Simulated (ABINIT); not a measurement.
An input for ABINIT 10.8.3 (CsSnBr3 (Pm-3m)):

```
acell 3*1.0 Angstrom
rprim 
  5.839005610000 0.000000000000 0.000000000000
  0.000000000000 5.839005610000 0.000000000000
  0.000000000000 0.000000000000 5.839005610000
ntypat 3
znucl 55 50 35
natom 5
typat 1 2 3 3 3
xred 
  0.000000000000 0.000000000000 0.000000000000
  0.500000000000 0.500000000000 0.500000000000
  0.500000000000 0.000000000000 0.500000000000
  0.500000000000 0.500000000000 0.000000000000
  0.000000000000 0.500000000000 0.500000000000
pp_dirpath "pseudos"
pseudos "Cs.upf, Sn.upf, Br.upf"
ecut 38
ngkpt 2 2 2
nshiftk 1
shiftk 0 0 0
kptopt 1
chksymbreak 0
istwfk *1
occopt 1
irdwfk 1
optdriver 3
nband 191
ecuteps 4
inclvkb 2
awtr 1
symchi 1
indata_prefix "in"
outdata_prefix "out"
tmpdata_prefix "tmp"
```

```sh
OMP_NUM_THREADS=1 mpirun -n 8 abinit run.abi > log
```

How long will it take on 8 MPI ranks of Intel Xeon 6975P-C (Granite Rapids), shared host, and how much memory?

It took 76 s; on shared hardware allow 38 s to 2.5 min. Peak host memory was 5.2 GiB.

[Paths, hosts, dates, memory and timing lines, banners, echoed tables and standing remarks are left out of the program output.]

[Logs are printed without paths, hosts, clocks, repeated set-up lines and the standing remarks that a program may print on its own settings, such as how far it seeks lower states.]

[Runs of the session that timed out or met a known fault of the program may be left out.]

[Hosts, paths, dates, database ids (printed as entryN), source tags and the programs' standing remarks are cut or masked in the printed files.]

[G0W0 gaps are taken among the corrected bands and points alone; a level outside them can change the order at an edge.]

[Where the unnamed code stands beside ABINIT at settings called matched, ABINIT's density can come from a denser mesh and the files from another edition; pairs whose starting gaps differed by over 0.03 eV were left out, so agreement reads better than it is.]
